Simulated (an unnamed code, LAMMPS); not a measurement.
# A ladder of settings on amorphous carbon (96 atoms)

Aim: see how far forces, energy and pressure of amorphous carbon (96 atoms) move when the settings change, and what each change costs. A setting counts as converged where the r.m.s. difference of forces stays under 1 % of the r.m.s. force.

Program: the unnamed code. Level of theory: Kohn-Sham DFT, PBE, PAW (set soft_2), plane waves. Results are calculated unless marked as measured.

Report form: the programs' logs are mostly left out.

## 1. The starting structure

The cell holds 96 atoms: 96 C. Cell: a = 8.925 Å, b = 8.925 Å, c = 8.925 Å, α = 90.0°, β = 90.0°, γ = 90.0°. 96 atoms (96 C) placed at random at 2.69 g/cm³, melted at 6000 K for 10 ps at fixed volume with the Tersoff potential (Tersoff, Phys. Rev. B 39, 5566 (1989)). Quenched from 6000 K to 700 K at 200 K/ps and fixed volume, held 5 ps.

Before any run, some limits are plain. The quench rate of 200 K/ps far exceeds what a furnace or splat quench reaches, so expect more defects and frozen-in strain than in a real sample. The starting topology of bonds comes from the classical model, and needn't be the one that DFT or experiment would give.

## 2. How the cell was made

A classical potential makes the cell.

This step: classical MD, Tersoff potential (Tersoff, Phys. Rev. B 39, 5566 (1989)) (LAMMPS 22 Jul 2025 - Update 4).

The input, in.lmp:

```
# melt-quench of C96
units metal
atom_style atomic
boundary p p p
region box block 0 8.9253 0 8.9253 0 8.9253
create_box 1 box
mass 1 12.0110   # C
create_atoms 1 random 96 843835 NULL overlap 1.4 maxtry 2000
pair_style tersoff
pair_coeff * * SiCGe.tersoff C
neigh_modify delay 0 every 1 check yes
thermo_style custom step time temp pe press density
thermo_modify norm yes
timestep 0.0005
thermo 100
min_style cg
minimize 1e-4 1e-4 200 2000
reset_timestep 0
velocity all create 6000 843836 mom yes dist gaussian
fix lim all nve/limit 0.05
fix lan all langevin 6000 6000 0.05 843837 zero yes
thermo 500
run 1000 post no
unfix lim
unfix lan
thermo 3333
fix md all nvt temp 6000 6000 0.05
run 20000 post no
unfix md
thermo 5300
fix md all nvt temp 6000 700 0.05
run 53000 post no
unfix md
thermo 5000
fix md all nvt temp 700 700 0.05
run 10000 post no
unfix md
write_dump all custom glass.dump id type xs ys zs modify sort id
```

Run with:

```console
$ lmp -in in.lmp -log none -nocite
```

## 3. Plane-wave single point

The first run fixes the reference, at a cutoff of 420 eV.

The input, input.yaml:

```yaml
crystal:
  lattice:
    - [8.9253, 0.0, 0.0]
    - [0.0, 8.9253, 0.0]
    - [0.0, 0.0, 8.9253]
  atoms:
    - { symbol: C, position: [0.87398, 0.3101, 0.10376] }
    - { symbol: C, position: [0.7579, 0.4926, 0.34466] }
    - { symbol: C, position: [0.64953, 0.62249, 0.77169] }
    - { symbol: C, position: [0.59474, 0.59645, 0.06643] }
    - { symbol: C, position: [0.4484, 0.24132, 0.28208] }
    - { symbol: C, position: [0.11631, 0.32117, 0.80967] }
    - { symbol: C, position: [0.28972, 0.25558, 0.06824] }
    - { symbol: C, position: [0.16343, 0.1666, 0.13288] }
    - { symbol: C, position: [0.51676, 0.87422, 0.74664] }
    - { symbol: C, position: [0.1322, 0.66146, 0.47508] }
    - { symbol: C, position: [0.72161, 0.20127, 0.3446] }
    - { symbol: C, position: [0.3419, 0.06165, 0.86079] }
    - { symbol: C, position: [0.16038, 0.79747, 0.57755] }
    - { symbol: C, position: [0.94814, 0.65769, 0.7618] }
    - { symbol: C, position: [0.65683, 0.84846, 0.39678] }
    - { symbol: C, position: [0.5701, 0.94537, 0.99034] }
    - { symbol: C, position: [0.46241, 0.45442, 0.85332] }
    - { symbol: C, position: [0.81267, 0.78203, 0.01649] }
    - { symbol: C, position: [0.52241, 0.28095, 0.88666] }
    - { symbol: C, position: [0.57518, 0.24815, 0.59378] }
    - { symbol: C, position: [0.00365, 0.52565, 0.68217] }
    - { symbol: C, position: [0.24316, 0.91592, 0.18798] }
    - { symbol: C, position: [0.95493, 0.31912, 0.82291] }
    - { symbol: C, position: [0.38361, 0.19337, 0.94234] }
    - { symbol: C, position: [0.17425, 0.22631, 0.68202] }
    - { symbol: C, position: [0.16808, 0.24108, 0.39887] }
    - { symbol: C, position: [0.87483, 0.9307, 0.36142] }
    - { symbol: C, position: [0.52626, 0.34292, 0.1716] }
    - { symbol: C, position: [0.85324, 0.98842, 0.20999] }
    - { symbol: C, position: [0.7516, 0.21387, 0.0712] }
    - { symbol: C, position: [0.39224, 0.55075, 0.41576] }
    - { symbol: C, position: [0.87509, 0.72899, 0.50343] }
    - { symbol: C, position: [0.66263, 0.58375, 0.45261] }
    - { symbol: C, position: [0.72673, 0.72616, 0.45651] }
    - { symbol: C, position: [0.3011, 0.11626, 0.70555] }
    - { symbol: C, position: [0.88553, 0.01786, 0.49878] }
    - { symbol: C, position: [0.80828, 0.59893, 0.22742] }
    - { symbol: C, position: [0.98858, 0.68221, 0.40852] }
    - { symbol: C, position: [0.73048, 0.0973, 0.18577] }
    - { symbol: C, position: [0.94447, 0.30762, 0.24389] }
    - { symbol: C, position: [0.49379, 0.95486, 0.60233] }
    - { symbol: C, position: [0.3379, 0.51691, 0.13823] }
    - { symbol: C, position: [0.07231, 0.59259, 0.16334] }
    - { symbol: C, position: [0.60968, 0.27726, 0.04376] }
    - { symbol: C, position: [0.20449, 0.43221, 0.89018] }
    - { symbol: C, position: [0.6185, 0.14653, 0.46562] }
    - { symbol: C, position: [0.50322, 0.50797, 0.18394] }
    - { symbol: C, position: [0.26334, 0.68957, 0.83044] }
    - { symbol: C, position: [0.42352, 0.92103, 0.89042] }
    - { symbol: C, position: [0.84011, 0.33502, 0.38685] }
    - { symbol: C, position: [0.92116, 0.39285, 0.6837] }
    - { symbol: C, position: [0.76348, 0.00636, 0.61119] }
    - { symbol: C, position: [0.14623, 0.93864, 0.50604] }
    - { symbol: C, position: [0.57345, 0.55685, 0.8975] }
    - { symbol: C, position: [0.78883, 0.87159, 0.69972] }
    - { symbol: C, position: [0.31316, 0.50961, 0.79102] }
    - { symbol: C, position: [0.12772, 0.538, 0.59] }
    - { symbol: C, position: [0.15633, 0.00959, 0.10219] }
    - { symbol: C, position: [0.52667, 0.56731, 0.34045] }
    - { symbol: C, position: [0.93785, 0.39475, 0.97178] }
    - { symbol: C, position: [0.33563, 0.78241, 0.94934] }
    - { symbol: C, position: [0.91967, 0.66426, 0.92224] }
    - { symbol: C, position: [0.23592, 0.62654, 0.19424] }
    - { symbol: C, position: [0.7645, 0.12504, 0.73083] }
    - { symbol: C, position: [0.33895, 0.98335, 0.30017] }
    - { symbol: C, position: [0.6324, 0.84666, 0.23608] }
    - { symbol: C, position: [0.0214, 0.0541, 0.73626] }
    - { symbol: C, position: [0.9409, 0.30906, 0.54106] }
    - { symbol: C, position: [0.69044, 0.85576, 0.92626] }
    - { symbol: C, position: [0.32856, 0.29292, 0.40226] }
    - { symbol: C, position: [0.37628, 0.42985, 0.52656] }
    - { symbol: C, position: [0.70564, 0.70781, 0.13437] }
    - { symbol: C, position: [0.90456, 0.90722, 0.07509] }
    - { symbol: C, position: [0.36996, 0.04168, 0.5748] }
    - { symbol: C, position: [0.07646, 0.93759, 0.82972] }
    - { symbol: C, position: [0.258, 0.63356, 0.36111] }
    - { symbol: C, position: [0.15374, 0.78438, 0.74722] }
    - { symbol: C, position: [0.26273, 0.40661, 0.04413] }
    [... 12 atom lines left out ...]
    - { symbol: C, position: [0.90375, 0.77294, 0.66175] }
    - { symbol: C, position: [0.03014, 0.05209, 0.5583] }
    - { symbol: C, position: [0.08386, 0.21298, 0.53302] }
    - { symbol: C, position: [0.27934, 0.77888, 0.11148] }
    - { symbol: C, position: [0.53065, 0.39819, 0.57234] }
    - { symbol: C, position: [0.62565, 0.98109, 0.50974] }
kpoints:
  mp_grid: { grid: [2, 2, 2] }
hamiltonian:
  xc: pbe
scf:
  occupations: { method: fermi_dirac, width: 0.025 }
output:
  forces: true
  stress: true
  populations: true
  dos:
    method: { smearing: { sigma: 0.08 } }
    de: 0.1
    projected: { site_lists: { C: [C] } }
  eigenvalues: true
  write_density: true
  write_potential: true
  volumetric_format: npy
  elf: true
```

Run with:

```console
$ dft run input.yaml --threads 4 --pin off --max-ram 8192MiB --backend cpu --events-out ev --progress --plain --runs-dir out
```

Run time: 68 s. Hardware: 4 threads of Arm Neoverse V2, shared host; peak memory 4.5 GiB; 4.3 min of CPU time.

The run gave:

```yaml
free_energy: -23986.9234 eV
free_energy_per_atom: -249.8638 eV/atom
scf_cycles: 10
pressure: -1.815 GPa
r_m_s_force_component: 1.862 eV/Å
longest_force: 7.727 eV/Å
fermi_energy: 9.443 eV
levels_partly_filled_by_over_2_per_cent: 15
spilling_of_the_projection: 0.007092
```

The r.m.s. force component of 1.9 eV/Å and the pressure of -1.8 GPa set the scale for the differences below.

## 4. Functional revPBE

This functional strengthens the gradient correction of exchange, which tends to weaken binding against PBE.

This step: Kohn-Sham DFT, revPBE, PAW (set soft_2), plane waves (unnamed code).

input.yaml, the sections that differ from step 3:

```yaml
hamiltonian:
  xc: revpbe
output:
  forces: true
  stress: true
  populations: intrinsic
  dos:
    method: { smearing: { sigma: 0.08 } }
    de: 0.1
    projected: { site_lists: { C: [C] } }
  eigenvalues: true
# crystal, kpoints, scf: as in step 3
```

Run time: 61 s. Hardware: 4 threads; peak memory 4.5 GiB; 4 min of CPU time.

Forces differ from the reference by 27 meV/Å r.m.s., 1.4 % of their size; the pressure by +3.5 GPa.

## 5. Γ point alone

Dropping to Γ tests how far the cell itself samples the zone.

This step: Kohn-Sham DFT, PBE, PAW (set soft_2), plane waves (unnamed code).

input.yaml, as its differences from that of step 4:

```diff
@@ -8,5 +8,5 @@
 kpoints:
-  mp_grid: { grid: [2, 2, 2] }
+  mp_grid: { grid: [1, 1, 1] }
 hamiltonian:
-  xc: revpbe
+  xc: pbe
 scf:
@@ -16,3 +16,3 @@
   stress: true
-  populations: intrinsic
+  populations: true
   dos:
```

The job ended after 6.9 s (4 threads; peak memory 0.89 GiB).

Forces differ from the reference by 192 meV/Å r.m.s., 10 % of their size, far over a tolerance of 1 %; the energy by -2.8 meV/atom and the pressure by -0.063 GPa. The setting is coarser than the default on purpose.

## 6. Cutoff 350 eV

The basis is cut, and this run measures the price in accuracy. It goes from 420 to 350 eV.

input.yaml, the sections that differ from step 5:

```yaml
kpoints:
  mp_grid: { grid: [2, 2, 2] }
output:
  forces: true
  stress: true
  populations: intrinsic
  dos:
    method: { smearing: { sigma: 0.08 } }
    de: 0.1
    projected: { site_lists: { C: [C] } }
  eigenvalues: true
basis:
  ecutwfc: "350 eV"
# crystal, hamiltonian, scf: as in step 5
```

The job ended after 48 s (4 threads; peak memory 3.6 GiB).

The program notes that the cutoff lies under the one recommended for these potentials.

Forces differ from the reference by 15 meV/Å r.m.s., 0.80 % of their size, within a tolerance of 1 %; the energy by +27 meV/atom and the pressure by -0.13 GPa.

## 7. Support functions low

With localised support functions most steps grow linearly with size, though the diagonalisation grows faster unless the density matrix is cut; this run measures error and cost at this size. The level low gives here a grid of 48×48×48 points and a radius of 3.16 Å.

This step: Kohn-Sham DFT, PBE, PAW (set soft_2), localised support functions (low) (unnamed code).

input.yaml, the sections that differ from step 6:

```yaml
scf:
  occupations: { method: fermi_dirac, width: 0.025 }
  eigensolver: { kind: { support_functions: { accuracy: low } } }
  max_iter: 150
output:
  forces: true
  stress: true
  eigenvalues: true
# crystal, kpoints, hamiltonian: as in step 6
# basis: removed
```

Wall time 2.2 min (4 threads); peak memory 1.9 GiB; 8.1 min of CPU time.

The program notes that the band table was not solved further than the SCF left it and it switched symmetry off.

Keys that differ from the reference: support_functions.accuracy = "low" and scf.max_iter = 150.

Forces differ from the reference by 1.1 meV/Å r.m.s., 0.059 % of their size, well within a tolerance of 1 %; the energy by -3.6 meV/atom. It took 2.2 min and 13 cycles; the reference's time can't be set against it, since the two runs asked for unlike analyses.

## 8. Dispersion D3(BJ)+ATM

Semilocal functionals miss long-range dispersion, so a term for it is added. Such a term doesn't depend on the density, so the levels stay.

This step: Kohn-Sham DFT, PBE+D3(BJ) with three-body term, PAW (set soft_2), plane waves (unnamed code).

input.yaml, the sections that differ from step 7:

```yaml
hamiltonian:
  xc: pbe
  dispersion: d3bjatm
scf:
  occupations: { method: fermi_dirac, width: 0.025 }
output:
  forces: true
  stress: true
  populations: true
  dos:
    method: { smearing: { sigma: 0.15 } }
    de: 0.1
    projected: { site_lists: { C: [C] } }
  eigenvalues: true
# crystal, kpoints: as in step 7
```

The job ended after 63 s (4 threads; peak memory 4.5 GiB).

Forces differ from the reference by 61 meV/Å r.m.s., 3.3 % of their size; the pressure by -0.75 GPa.

## 9. Cutoff 200 eV

A lower cutoff means fewer plane waves; the question is what that does to the forces. It goes from 420 to 200 eV.

This step: Kohn-Sham DFT, PBE, PAW (set soft_2), plane waves (unnamed code).

input.yaml, as its differences from that of step 8:

```diff
@@ -11,3 +11,2 @@
   xc: pbe
-  dispersion: d3bjatm
 scf:
@@ -23 +22,3 @@
   eigenvalues: true
+basis:
+  ecutwfc: "200 eV"
```

Wall time 25 s (4 threads); peak memory 1.9 GiB; 97 s of CPU time.

Forces differ from the reference by 385 meV/Å r.m.s., 21 % of their size, far over a tolerance of 1 %; the energy by +1625 meV/atom and the pressure by +23 GPa. The setting is coarser than the default on purpose.

## 10. Own harder PAW set (820 eV)

The potentials are swapped, which tests an error that a higher cutoff doesn't remove. Both sets freeze the same number of core electrons. Besides, the cutoff goes from 420 to 820 eV.

This step: Kohn-Sham DFT, PBE, PAW (dft set), plane waves (unnamed code).

input.yaml, the sections that differ from step 9:

```yaml
hamiltonian:
  xc: pbe
  pseudopotentials: { kind: paw, source: dft }
output:
  forces: true
  stress: true
  populations: true
  dos:
    method: { smearing: { sigma: 0.1 } }
    de: 0.1
    projected: { site_lists: { C: [C] } }
  eigenvalues: true
# crystal, kpoints, scf: as in step 9
# basis: removed
```

Run time: 2.8 min. Hardware: 4 threads; peak memory 6.3 GiB.

The program notes that it cut back its work space to fit the memory limit.

Keys that differ from the reference: hamiltonian.pseudopotentials.kind = "paw" and hamiltonian.pseudopotentials.source = "dft".

Forces differ from the reference by 1.9 meV/Å r.m.s., 0.10 % of their size; the pressure by -0.025 GPa. It took 2.8 min and 12 cycles; the reference's time can't be set against it, since the two runs asked for unlike analyses.

## 11. Support functions high

The cell is solved in localised support functions. The level high gives here a grid of 54×54×54 points and a radius of 3.79 Å.

This step: Kohn-Sham DFT, PBE, PAW (set soft_2), localised support functions (high) (unnamed code).

input.yaml, the sections that differ from step 10:

```yaml
hamiltonian:
  xc: pbe
scf:
  occupations: { method: fermi_dirac, width: 0.025 }
  eigensolver: { kind: { support_functions: { accuracy: high } } }
  max_iter: 150
output:
  forces: true
  stress: true
  eigenvalues: true
# crystal, kpoints: as in step 10
```

It took 4.9 min on 4 threads; peak memory 3.3 GiB.

Keys that differ from the reference: support_functions.accuracy = "high" and scf.max_iter = 150.

Forces differ from the reference by 0.94 meV/Å r.m.s., 0.051 % of their size, well within a tolerance of 1 %; the energy by -3.6 meV/atom and the pressure by -0.022 GPa. It took 4.9 min and 18 cycles; the reference's time can't be set against it, since the two runs asked for unlike analyses.

## 12. A changed input

The input is spoilt on purpose; the run shows how that looks.

This step: Kohn-Sham DFT, PBE, PAW (set soft_2), plane waves (unnamed code).

input.yaml, the sections that differ from step 11:

```yaml
scf:
  max_iter: 50
output:
  forces: true
# crystal, kpoints, hamiltonian: as in step 11
```

Run time: 0.02 s. Hardware: 4 threads; peak memory 0.026 GiB.

The run ended with an error.

The program's message: “Error: YAML parse error: `scf.occupations.method` is required: fixed only where the cell keeps a band gap throughout the run, explicit beside scf.occupations.values (under evaluate: without them), els …”

The fault in the input: no occupation method (scf.occupations.method removed and scf.occupations.width removed). The fix is to set scf.occupations.method back to "fermi_dirac" and set scf.occupations.width back to 0.025.

## 13. Changed: crystal.symmetry.detect = false

Changed here: crystal.symmetry.detect = false.

The input, input.yaml:

```yaml
crystal:
  lattice:
    - [8.9253, 0.0, 0.0]
    - [0.0, 8.9253, 0.0]
    - [0.0, 0.0, 8.9253]
  atoms:
    [... the 96 atom lines of step 3 ...]
  symmetry: { detect: false }
kpoints:
  mp_grid: { grid: [2, 2, 2] }
hamiltonian:
  xc: pbe
scf:
  occupations: { method: fermi_dirac, width: 0.025 }
output:
  forces: true
  stress: true
  populations: true
  dos:
    method: { smearing: { sigma: 0.15 } }
    de: 0.1
    projected: { site_lists: { C: [C] } }
  eigenvalues: true
```

Elapsed: 60 s, on 4 threads; peak memory 4.5 GiB.

Forces differ from the reference by 0.001 meV/Å r.m.s., 0 % of their size.

## 14. Cost against change

Each row is set against the plane-wave reference (Kohn-Sham DFT, PBE, PAW (set soft_2), plane waves; r.m.s. force component 1.86 eV/Å). Energies are set beside the reference only for runs with its functional, potentials and electron count. The program adds a Pulay correction for the finite basis to its stress, so pressure follows the cutoff otherwise than in a code without one. Times are for 4 threads of Arm Neoverse V2, shared host. The reference's time includes the DOS, ELF and grids, which some other runs skip.

| run | Δ force, r.m.s. (meV/Å) | share of r.m.s. force (%) | Δ energy (meV/atom) | Δ pressure (GPa) | cycles | time | host memory (GiB) |
| --- | --- | --- | --- | --- | --- | --- | --- |
| reference | - | - | - | - | 10 | 68 s | 4.5 |
| functional revPBE | 26.6 | 1.43 | - | 3.50 | 10 | 61 s | 4.5 |
| Γ point alone | 192 | 10.3 | -2.78 | -0.0626 | 9 | 6.9 s | 0.89 |
| cutoff 350 eV | 14.9 | 0.799 | 26.6 | -0.132 | 10 | 48 s | 3.6 |
| support functions low | 1.11 | 0.0594 | -3.63 | -0.0158 | 13 | 2.2 min | 1.9 |
| dispersion D3(BJ)+ATM | 61.2 | 3.29 | - | -0.752 | 10 | 63 s | 4.5 |
| cutoff 200 eV | 385 | 20.7 | 1625 | 23.5 | 10 | 25 s | 1.9 |
| own harder PAW set (820 eV) | 1.93 | 0.104 | - | -0.0245 | 12 | 2.8 min | 6.3 |
| support functions high | 0.943 | 0.0507 | -3.64 | -0.0223 | 18 | 4.9 min | 3.3 |
| crystal.symmetry.detect = false | 0.001 | 0 | - | 0 | 10 | 60 s | 4.5 |

[end of part 1 of 2]

[Logs are printed without paths, hosts, clocks, repeated set-up lines and the standing remarks that a program may print on its own settings, such as how far it seeks lower states.]

[Hosts, paths, dates, database ids (printed as entryN), source tags and the programs' standing remarks are cut or masked in the printed files.]
